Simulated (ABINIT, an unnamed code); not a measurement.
In doubt: a PseudoDojo file used here is known to give poor structures and forces, which bears on pressures, cells, forces and phonons.

Two runs on Cu2O (Cuprite).

The database entry behind the starting cell differs from later determinations by our own check (0.1 to 0.3 % short, probably kX units), so it need not match the best structure at ambient conditions.

```cif
data_structure
_symmetry_space_group_name_H-M 'P 1'
_symmetry_Int_Tables_number 1
_cell_length_a 4.2600
_cell_length_b 4.2600
_cell_length_c 4.2600
_cell_angle_alpha 90.000
_cell_angle_beta 90.000
_cell_angle_gamma 90.000
_cell_volume 77.31
loop_
_atom_site_label
_atom_site_type_symbol
_atom_site_fract_x
_atom_site_fract_y
_atom_site_fract_z
_atom_site_occupancy
Cu1 Cu 0.25000 0.25000 0.25000 1
Cu2 Cu 0.25000 0.75000 0.75000 1
Cu3 Cu 0.75000 0.75000 0.25000 1
Cu4 Cu 0.75000 0.25000 0.75000 1
O5 O 0.00000 0.00000 0.00000 1
O6 O 0.50000 0.50000 0.50000 1
```

The cell and positions come from the Crystallography Open Database and are kept as given unless a step says otherwise.

The first (ABINIT, G0W0 on LDA, norm-conserving files, 4×4×4 mesh, 188 bands, screening to 141.5 eV, Godby-Needs plasmon pole) moved the gap on the mesh from 0.51 eV to 1.38 eV.

Question: What gap does the second give (ABINIT, G0W0 on LDA, norm-conserving files, 4×4×4 mesh, 399 bands, screening to 217.7 eV, Godby-Needs plasmon pole)?

1.38 eV, that is +0.01 eV from the first. More bands and a higher cutoff deepen the correlation part, unequally for the two edges.

In the G0W0 run levels were corrected at 1 k point alone, so a gap called «on the mesh» is the least over those, and an edge elsewhere would be missed.

The 4×4×4 mesh is coarse for this cell, which bears on the long-range parts of exchange and screening.

Measured cost of this study's runs, whether or not they are used above (ABINIT, LDA, Cu2O, 6 atoms, cutoff 38 Ha), all on 16 MPI ranks of Arm Neoverse N1, shared host:

| run | k-mesh | bands | screening cutoff | frequencies | wall time |
| --- | --- | --- | --- | --- | --- |
| SCF | 6×6×6 | – | – | – | 59 s |
| states at fixed density | 4×4×4 | 437 | – | – | 5.5 min |
| screening | 4×4×4 | 188 | 5.2 Ha | plasmon pole | 5.1 min |
| G0W0 self-energy | 4×4×4 | 188 | 5.2 Ha | plasmon pole | 12 s |
| screening | 4×4×4 | 399 | 8 Ha | plasmon pole | 26 min |
| G0W0 self-energy | 4×4×4 | 399 | 8 Ha | plasmon pole | 70 s |

Each time is that of one step. Some steps read the files of earlier runs, which need not all be listed here.

[Paths, hosts, dates, memory and timing lines, banners, echoed tables and standing remarks are left out of the program output.]

[Logs are printed without paths, hosts, clocks, repeated set-up lines and the standing remarks that a program may print on its own settings, such as how far it seeks lower states.]

[Runs of the session that timed out or met a known fault of the program may be left out.]

[Hosts, paths, dates, database ids (printed as entryN), source tags and the programs' standing remarks are cut or masked in the printed files.]

[G0W0 gaps are taken among the corrected bands and points alone; a level outside them can change the order at an edge.]

[Where the unnamed code stands beside ABINIT at settings called matched, ABINIT's density can come from a denser mesh and the files from another edition; pairs whose starting gaps differed by over 0.03 eV were left out, so agreement reads better than it is.]
